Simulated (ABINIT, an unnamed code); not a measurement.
# AlP (F-43m): G0W0 with ABINIT, start to end, part 2 of 3

Wanted: ground state, empty states, screening and self-energy for AlP (F-43m).

ABINIT 10.8.3; PBE and many-body steps on it, plane waves. Known limits of the many-body steps: not at the basis limit.

So far. Step 2 (Ground state): The gap is indirect, with the least direct gap 1.64 eV higher.

## (3) Bands along the symmetry lines

Level of this step: DFT, PBE, plane waves, norm-conserving pseudopotentials (ABINIT).

The cheap functional maps the bands first; the places of the edges decide which points the dearer methods must see.

run.abi reads:

```
acell 3*1.0 Angstrom
rprim 
  -0.000000000000 2.736483713000 2.736483713000
  2.736483713000 -0.000000000000 2.736483713000
  2.736483713000 2.736483713000 -0.000000000000
ntypat 2
znucl 13 15
natom 2
typat 1 2
xred 
  0.000000000000 0.000000000000 0.000000000000
  0.750000000000 0.750000000000 0.750000000000
pp_dirpath "pseudos"
pseudos "Al.upf, P.upf"
ecut 18
iscf -2
irdden 1
kptopt 0
nkpt 50
kpt 
  0.00000000 0.00000000 0.00000000
  -0.06250000 -0.06250000 0.00000000
  -0.12500000 -0.12500000 0.00000000
  -0.18750000 -0.18750000 0.00000000
  -0.25000000 -0.25000000 0.00000000
  -0.31250000 -0.31250000 0.00000000
  -0.37500000 -0.37500000 0.00000000
  -0.43750000 -0.43750000 0.00000000
  -0.50000000 -0.50000000 0.00000000
  -0.48437500 -0.48437500 0.03125000
  -0.46875000 -0.46875000 0.06250000
  -0.45312500 -0.45312500 0.09375000
  -0.43750000 -0.43750000 0.12500000
  -0.42187500 -0.42187500 0.15625000
  -0.40625000 -0.40625000 0.18750000
  -0.39062500 -0.39062500 0.21875000
  -0.37500000 -0.37500000 0.25000000
  -0.37500000 0.00000000 0.37500000
  -0.32812500 0.00000000 0.32812500
  -0.28125000 0.00000000 0.28125000
  -0.23437500 0.00000000 0.23437500
  -0.18750000 0.00000000 0.18750000
  -0.14062500 0.00000000 0.14062500
  -0.09375000 0.00000000 0.09375000
  -0.04687500 0.00000000 0.04687500
  0.00000000 0.00000000 0.00000000
  0.00000000 0.00000000 0.06250000
  0.00000000 0.00000000 0.12500000
  0.00000000 0.00000000 0.18750000
  0.00000000 0.00000000 0.25000000
  0.00000000 0.00000000 0.31250000
  0.00000000 0.00000000 0.37500000
  0.00000000 0.00000000 0.43750000
  0.00000000 0.00000000 0.50000000
  -0.06250000 -0.03125000 0.46875000
  -0.12500000 -0.06250000 0.43750000
  -0.18750000 -0.09375000 0.40625000
  -0.25000000 -0.12500000 0.37500000
  -0.31250000 -0.15625000 0.34375000
  -0.37500000 -0.18750000 0.31250000
  -0.43750000 -0.21875000 0.28125000
  -0.50000000 -0.25000000 0.25000000
  -0.50000000 -0.28125000 0.21875000
  -0.50000000 -0.31250000 0.18750000
  -0.50000000 -0.34375000 0.15625000
  -0.50000000 -0.37500000 0.12500000
  -0.50000000 -0.40625000 0.09375000
  -0.50000000 -0.43750000 0.06250000
  -0.50000000 -0.46875000 0.03125000
  -0.50000000 -0.50000000 0.00000000
istwfk *1
nband 11
nbdbuf 2
tolwfr 1e-08
nstep 40
prtwf 0
prtvol 0
indata_prefix "in"
outdata_prefix "out"
tmpdata_prefix "tmp"
```

Run with:

```
$ OMP_NUM_THREADS=1 mpirun -n 4 abinit run.abi > log
```

Numbers of over 12 decimals in the logs are rounded to 6 here.

Output:

```text
.Version 10.8.3 of ABINIT. v10.8.2 released Aug 2026.

 Symmetries : space group F-4 3 m (#216); Bravais cF (face-center cubic)
[... echo of the input left out ...]
== DATASET  1 ==================================================================
-   mpi_nproc: 4, omp_nthreads: 1 (-1 if OMP is not activated)

--- !DatasetInfo
iteration_state: {dtset: 1, }
dimensions: {natom: 2, nkpt: 50, mband: 11, nsppol: 1, nspinor: 1, nspden: 1, mpw: 1036, }
cutoff_energies: {ecut:  18.0, pawecutdg:  -1.0, }
electrons: {nelect:   8.00000000E+00, charge:   0.00000000E+00, occopt:   1.00000000E+00, tsmear:   1.00000000E-02, }

 Real(R)+Recip(G) space primitive vectors, cartesian coordinates (Bohr,Bohr^-1):
 R(1)=  0.0000000  5.1712048  5.1712048  G(1)= -0.0966893  0.0966893  0.0966893
 R(2)=  5.1712048  0.0000000  5.1712048  G(2)=  0.0966893 -0.0966893  0.0966893
 R(3)=  5.1712048  5.1712048  0.0000000  G(3)=  0.0966893  0.0966893 -0.0966893
 Unit cell volume ucvol=  2.7657008E+02 bohr^3
 Angles (23,13,12)=  6.00000000E+01  6.00000000E+01  6.00000000E+01 degrees

 getcut: wavevector=  0.0000  0.0000  0.0000  ngfft=  30  30  30
         ecut(hartree)=     18.000   => boxcut(ratio)=   2.15028

--- Pseudopotential description ------------------------------------------------
- Al Generated using ONCVPSP code by D. R. Hamann
- 13.00000   3.00000  171031                  znucl, zion, pspdat
12 -101130 2 -1 1876                          pspcod,pspxc,lmax,lloc,mmax
     nproj     2     2     2
  pspatm : epsatm=    4.08140545
         --- l  ekb(1:nproj) -->
             0    5.126667    0.728291
             1    7.287548    0.832437
             2   -2.770497   -0.637722
 pspatm: atomic psp has been read  and splines computed

- P Generated using ONCVPSP code by D. R. Hamann
- 15.00000   5.00000  171031                  znucl, zion, pspdat
12 -101130 2 -1 1298                          pspcod,pspxc,lmax,lloc,mmax
     nproj     2     2     2
  pspatm : epsatm=    8.05910421
         --- l  ekb(1:nproj) -->
[...]
pspatm: atomic psp has been read  and splines computed

--------------------------------------------------------------------------------

================================================================================
 prteigrs : about to open file out_EIG
 Non-SCF case, kpt    1 (  0.00000  0.00000  0.00000), residuals and eigenvalues=
  1.41E-09  2.68E-09  3.92E-09  5.37E-09  3.60E-09  3.21E-09  4.69E-09  2.37E-09
[...]
-2.8277E-01  1.3870E-01  1.3870E-01  1.3870E-01  2.5714E-01  3.0584E-01
  3.0584E-01  3.0584E-01  4.6234E-01  4.6234E-01  5.1521E-01
 Non-SCF case, kpt    2 ( -0.06250 -0.06250  0.00000), residuals and eigenvalues=
  7.49E-10  2.88E-09  2.53E-09  6.08E-09  8.76E-09  4.61E-09  2.78E-09  4.24E-09
[...]
-2.8065E-01  1.2581E-01  1.3376E-01  1.3376E-01  2.7077E-01  2.9941E-01
[...]
1.52E-09  2.18E-09  1.82E-09  9.28E-09  9.66E-09  4.26E-09  8.34E-09  9.05E-09
[...]
-2.7438E-01  9.7695E-02  1.2148E-01  1.2148E-01  2.8341E-01  2.9768E-01
  3.3451E-01  3.3451E-01  4.1151E-01  4.7309E-01  5.5477E-01
[...]
Non-SCF case, kpt   49 ( -0.50000 -0.46875  0.03125), residuals and eigenvalues=
[...]
-1.9761E-01 -5.5097E-02  6.0245E-02  6.0589E-02  1.9989E-01  2.3245E-01
  5.3294E-01  5.4029E-01  5.5775E-01  5.7783E-01  6.0176E-01
 Non-SCF case, kpt   50 ( -0.50000 -0.50000  0.00000), residuals and eigenvalues=
[...]
-1.9768E-01 -5.5507E-02  6.1870E-02  6.1870E-02  1.9704E-01  2.2954E-01
  5.4267E-01  5.4267E-01  5.7828E-01  5.8022E-01  5.8022E-01

--- !ResultsGS
iteration_state: {dtset: 1, }
comment   : Summary of ground state results
lattice_vectors:
- [ -0.0000000,   5.1712048,   5.1712048, ]
- [  5.1712048,  -0.0000000,   5.1712048, ]
- [  5.1712048,   5.1712048,  -0.0000000, ]
lattice_lengths: [   7.31319,    7.31319,    7.31319, ]
lattice_angles: [ 60.000,  60.000,  60.000, ] # degrees, (23, 13, 12)
lattice_volume:   2.7657008E+02
convergence: {deltae:  0.000E+00, res2:  0.000E+00, residm:  9.996E-09, diffor:  0.000E+00, }
etotal    :  -9.28831606E+00
entropy   :   0.00000000E+00
fermie    :   1.38700352E-01
cartesian_stress_tensor: null
pressure_GPa: null
xred      :
- [  0.0000E+00,   0.0000E+00,   0.0000E+00, Al]
- [  7.5000E-01,   7.5000E-01,   7.5000E-01,  P]
cartesian_forces: null
force_length_stats: {min: null, max: null, mean: null, }

 Integrated electronic density in atomic spheres:
 ------------------------------------------------
 Atom  Sphere_radius  Integrated_density
[...]
================================================================================

 ----iterations are completed or convergence reached----

 Mean square residual over all n,k,spin=   52.035E-10; max=  99.960E-10
 reduced coordinates (array xred) for    2 atoms
[...]
cartesian coordinates (angstrom) at end:
    1      0.000000     0.000000     0.000000
    2      4.104726     4.104726     4.104726
 length scales=  1.889726125908  1.889726125908  1.889726125908 bohr
              =  1.000000000000  1.000000000000  1.000000000000 angstroms
 prteigrs : about to open file out_EIG
 Eigenvalues (hartree) for nkpt=  50  k points:
 kpt#   1, nband= 11, wtk=  1.00000, kpt=  0.0000  0.0000  0.0000 (reduced coord)
[...]
kpt#   2, nband= 11, wtk=  1.00000, kpt= -0.0625 -0.0625  0.0000 (reduced coord)
[...]
kpt#   3, nband= 11, wtk=  1.00000, kpt= -0.1250 -0.1250  0.0000 (reduced coord)
[...]
kpt#  49, nband= 11, wtk=  1.00000, kpt= -0.5000 -0.4687  0.0313 (reduced coord)
  -0.19761   -0.05510    0.06024    0.06059    0.19989    0.23245    0.53294    0.54029
   0.55775    0.57783    0.60176
 kpt#  50, nband= 11, wtk=  1.00000, kpt= -0.5000 -0.5000  0.0000 (reduced coord)
  -0.19768   -0.05551    0.06187    0.06187    0.19704    0.22954    0.54267    0.54267
   0.57828    0.58022    0.58022

== END DATASET(S) ==============================================================
================================================================================

 -outvars: echo values of variables after computation  --------
            nband          11
             nkpt          50
          spgroup         216
 [... the other variables as echoed above ...]

 Calculation completed.
```

This step gave:

```yaml
gap: 1.588 eV
k_of_the_valence_top: 0, 0, 0
k_of_the_conduction_bottom: -0.5, -0.5, 0
least_direct_gap: 3.223 eV
```

The gap is 1.588 eV, as in the run before at this level.

Electronic bands along the path, in eV, zero at the top of the highest filled band; v1 is the highest filled band, c1 the lowest empty one:

| point | v4 | v3 | v2 | v1 | c1 | c2 | c3 | c4 |
| --- | --- | --- | --- | --- | --- | --- | --- | --- |
| Γ | -11.47 | 0.00 | 0.00 | 0.00 | 3.22 | 4.55 | 4.55 | 4.55 |
| halfway | -10.59 | -2.89 | -1.28 | -1.28 | 2.86 | 4.07 | 7.05 | 7.05 |
| X | -9.15 | -5.28 | -2.09 | -2.09 | 1.59 | 2.47 | 10.99 | 10.99 |
| halfway | -9.14 | -5.20 | -2.66 | -2.00 | 1.96 | 3.20 | 9.91 | 10.24 |
| U | -9.18 | -5.00 | -3.39 | -1.72 | 2.44 | 5.10 | 8.42 | 8.69 |
| jump to K | -9.18 | -5.00 | -3.39 | -1.72 | 2.44 | 5.10 | 8.42 | 8.69 |
| halfway | -10.51 | -3.42 | -1.93 | -0.42 | 4.26 | 5.24 | 5.48 | 6.16 |
| Γ | -11.47 | 0.00 | 0.00 | 0.00 | 3.22 | 4.55 | 4.55 | 4.55 |
| halfway | -10.82 | -3.16 | -0.44 | -0.44 | 3.29 | 5.13 | 5.13 | 6.88 |
| L | -9.81 | -5.50 | -0.76 | -0.76 | 2.78 | 4.81 | 4.81 | 8.25 |
| halfway | -9.50 | -5.14 | -2.58 | -1.47 | 3.94 | 4.52 | 6.86 | 7.67 |
| W | -9.10 | -4.90 | -3.15 | -2.79 | 4.32 | 5.90 | 6.14 | 6.35 |
| halfway | -9.13 | -5.12 | -2.63 | -2.49 | 2.66 | 3.58 | 8.61 | 8.98 |
| X | -9.15 | -5.28 | -2.09 | -2.09 | 1.59 | 2.47 | 10.99 | 10.99 |

The electronic bands as a text plot (rows in eV, shown from -8.0 to 7.1 only):

```
    6.8 |    +++            ++              +         ++++ +
    6.2 |    +             +  +++++        +         +   ++
    5.6 |  ++                 +++  ++               +    + +
    4.9 | +  +            +     ++++++  ++++++++++++   ++   +
    4.3 |++++ ++         +      +++++++++           ++++++++
    3.7 | ++++  ++      +   ++++     +  ++++        +++     ++
    3.0 |+    ++  +    +   +          ++    ++++++++          ++
    2.4 |       ++ ++++  ++                                  ++ +
    1.8 |         +++++++                                      ++
    1.1 |
    0.5 |
   -0.1 |**                     ************
   -0.7 |  ***                **   ***      *********
   -1.4 |  ** ****         ***   ****    **         ***
   -2.0 |    *    *********     *          *         * **      **
   -2.6 |     **       **     ** **                   *  ******
   -3.3 |                *****  *           *          ******
   -3.9 |       **            **             **
   -4.5 |         *         **                 *
   -5.2 |          *********                    * ***************
   -5.8 |                                        *
   -6.4 |
   -7.1 |
   -7.7 |
         Γ           X  U|K            Γ         L        W     X
```

## (4) Empty states on the mesh, 6×6×6 mesh, 236 bands

The sums over transitions need many empty states on a uniform mesh; this step solves for them.

run.abi reads:

```
acell 3*1.0 Angstrom
rprim 
  -0.000000000000 2.736483713000 2.736483713000
  2.736483713000 -0.000000000000 2.736483713000
  2.736483713000 2.736483713000 -0.000000000000
ntypat 2
znucl 13 15
natom 2
typat 1 2
xred 
  0.000000000000 0.000000000000 0.000000000000
  0.750000000000 0.750000000000 0.750000000000
pp_dirpath "pseudos"
pseudos "Al.upf, P.upf"
ecut 18
ngkpt 6 6 6
nshiftk 1
shiftk 0 0 0
kptopt 1
chksymbreak 0
irdden 1
istwfk *1
nband 236
prtvol 0
optdriver 6
gwr_task "HDIAGO"
paral_kgb 0
occopt 1
indata_prefix "in"
outdata_prefix "out"
tmpdata_prefix "tmp"
```

Output:

```text
[banner, memory and clock lines left out]
.Version 10.8.3 of ABINIT. v10.8.2 released Aug 2026.

 Symmetries : space group F-4 3 m (#216); Bravais cF (face-center cubic)
[... echo of the input left out ...]
== DATASET  1 ==================================================================
-   mpi_nproc: 4, omp_nthreads: 1 (-1 if OMP is not activated)

--- !DatasetInfo
iteration_state: {dtset: 1, }
dimensions: {natom: 2, nkpt: 16, mband: 236, nsppol: 1, nspinor: 1, nspden: 1, mpw: 1018, }
cutoff_energies: {ecut:  18.0, pawecutdg:  -1.0, }
electrons: {nelect:   8.00000000E+00, charge:   0.00000000E+00, occopt:   1.00000000E+00, tsmear:   1.00000000E-02, }

.Using double precision arithmetic; gwpc =  8

- Reading GS density from: in_DEN

--- Pseudopotential description ------------------------------------------------
- Al Generated using ONCVPSP code by D. R. Hamann
- 13.00000   3.00000  171031                  znucl, zion, pspdat
12 -101130 2 -1 1876                          pspcod,pspxc,lmax,lloc,mmax
     nproj     2     2     2
  pspatm : epsatm=    4.08140545
         --- l  ekb(1:nproj) -->
             0    5.126667    0.728291
             1    7.287548    0.832437
             2   -2.770497   -0.637722
 pspatm: atomic psp has been read  and splines computed

- P Generated using ONCVPSP code by D. R. Hamann
- 15.00000   5.00000  171031                  znucl, zion, pspdat
12 -101130 2 -1 1298                          pspcod,pspxc,lmax,lloc,mmax
     nproj     2     2     2
  pspatm : epsatm=    8.05910421
         --- l  ekb(1:nproj) -->
             0    6.598722    1.052341
             1    3.369366    0.884600
             2   -3.154982   -0.827415
 pspatm: atomic psp has been read  and splines computed

   9.71240773E+01                                ecore*ucvol(ha*bohr**3)

 Total charge density [el/Bohr^3]
)     Maximum=    1.2301E-01  at reduced coord.    0.8000    0.8333    0.8333
)     Minimum=    1.5262E-03  at reduced coord.    0.0000    0.0000    0.0000
   Integrated=    8.0000E+00

 === KS gaps after direct diagonalization ===
 Indirect band gap semiconductor
 Fundamental gap:     1.587 (eV)
   VBM:     3.774 (eV) at k: [ 0.0000E+00,  0.0000E+00,  0.0000E+00]
   CBM:     5.362 (eV) at k: [ 5.0000E-01,  5.0000E-01,  0.0000E+00]
 Direct gap:         3.223 (eV) at k: [ 0.0000E+00,  0.0000E+00,  0.0000E+00]

== END DATASET(S) ==============================================================

 -outvars: echo values of variables after computation  --------
           etotal      0.0000000000E+00
            nband         236
             nkpt          16
          spgroup         216
 [... the other variables as echoed above ...]

 Calculation completed.
```

Numbers from this step:

```
gap                                                           : 1.587 eV
k of the valence top                                          : 0, 0, 0
k of the conduction bottom                                    : 0.5, 0.5, 0
least direct gap                                              : 3.223 eV
k points computed                                             : 16
lowest point of the top converged band, above the valence top : 166.8560 eV
```

On this mesh the gap is 1.587 eV.

## (5) Screening, 6×6×6 mesh, 228 bands, screening to 239.5 eV

The RPA dielectric matrix is built and inverted for each q.

This step: RPA screening on PBE, plane waves, norm-conserving pseudopotentials.

Changes to run.abi since step 4:

```diff
@@ -20,10 +20,11 @@
 chksymbreak 0
-irdden 1
 istwfk *1
-nband 236
-prtvol 0
-optdriver 6
-gwr_task "HDIAGO"
-paral_kgb 0
 occopt 1
+irdwfk 1
+optdriver 3
+nband 228
+ecuteps 8.8
+inclvkb 2
+awtr 1
+symchi 1
 indata_prefix "in"
```

Output:

```text
.Version 10.8.3 of ABINIT. v10.8.2 released Aug 2026.

 Symmetries : space group F-4 3 m (#216); Bravais cF (face-center cubic)
[... echo of the input left out ...]
== DATASET  1 ==================================================================
-   mpi_nproc: 4, omp_nthreads: 1 (-1 if OMP is not activated)

--- !DatasetInfo
iteration_state: {dtset: 1, }
dimensions: {natom: 2, nkpt: 16, mband: 228, nsppol: 1, nspinor: 1, nspden: 1, mpw: 1018, }
cutoff_energies: {ecut:  18.0, pawecutdg:  -1.0, }
electrons: {nelect:   8.00000000E+00, charge:   0.00000000E+00, occopt:   1.00000000E+00, tsmear:   1.00000000E-02, }

 SCREENING: Calculation of the susceptibility and dielectric matrices

 Based on a program developped by R.W. Godby, V. Olevano, G. Onida, and L. Reining.
 Incorporated in ABINIT by V. Olevano, G.-M. Rignanese, and M. Torrent.
.Using double precision arithmetic ; gwpc =  8

[... cell and pseudopotentials left out ...]
--------------------------------------------------------------------------------

 ==== K-mesh for the wavefunctions ====
 Number of points in the irreducible wedge :    16
[... list of points left out ...]
 Together with 24 symmetry operations and time-reversal symmetry
 yields   216 points in the full Brillouin Zone.

 ==== Q-mesh for the screening function ====
 Number of points in the irreducible wedge :    16
[... list of points left out ...]
 Together with 24 symmetry operations and time-reversal symmetry
 yields   216 points in the full Brillouin Zone.

 setmesh: FFT mesh size selected  =    24x   24x   24
          total number of points  =        13824

 vcoul_init : cutoff-mode = AUXILIARY_FUNCTION
 q-points for optical limit:   1
     1)      0.000010    0.000020    0.000030

- screening: taking advantage of time-reversal symmetry
- Maximum band index for partially occupied states nbvw = 4
- Remaining bands to be divided among processors   nbcw = 224
- Number of bands treated by each node ~56

 Number of electrons calculated from density =    8.0000; Expected =    8.0000
 average of density, n =  0.028926
 r_s =    2.0209
 omega_plasma =   16.4058 [eV]

 calculating chi0 at frequencies [eV] :
  1    0.000000E+00    0.000000E+00
  2    0.000000E+00    1.640582E+01

--------------------------------------------------------------------------------
  q-point number  1        q = ( 0.000000, 0.000000, 0.000000) [r.l.u.]
--------------------------------------------------------------------------------
[... chi0 elements left out ...]
 For q-point:  0.000010 0.000020 0.000030
  dielectric constant =   8.3297
  dielectric constant without local fields =   9.5864

  Average fulfillment of the sum rule on Im[epsilon] for q-point    1 :     93.90  [%]
[... wings left out ...]
  q-point number  2        q = ( 0.166667, 0.000000, 0.000000) [r.l.u.]
--------------------------------------------------------------------------------
[... chi0 elements left out ...]
  Average fulfillment of the sum rule on Im[epsilon] for q-point    2 :     94.70  [%]

 [... 14 further q-points ...]
```

This step gave:

```
ε∞ with local fields, on this mesh, along the program's q direction : 8.330
the same without local fields                                       : 9.586
plasma frequency                                                    : 16.41 eV
plane waves in the screening matrix                                 : 331
```

Local fields lower ε∞ by 13 %.

(Continued in part 3 of 3.)

[Paths, hosts, dates, memory and timing lines, banners, echoed tables and standing remarks are left out of the program output.]

[Logs are printed without paths, hosts, clocks, repeated set-up lines and the standing remarks that a program may print on its own settings, such as how far it seeks lower states.]

[Runs of the session that timed out or met a known fault of the program may be left out.]

[Hosts, paths, dates, database ids (printed as entryN), source tags and the programs' standing remarks are cut or masked in the printed files.]

[G0W0 gaps are taken among the corrected bands and points alone; a level outside them can change the order at an edge.]

[Where the unnamed code stands beside ABINIT at settings called matched, ABINIT's density can come from a denser mesh and the files from another edition; pairs whose starting gaps differed by over 0.03 eV were left out, so agreement reads better than it is.]
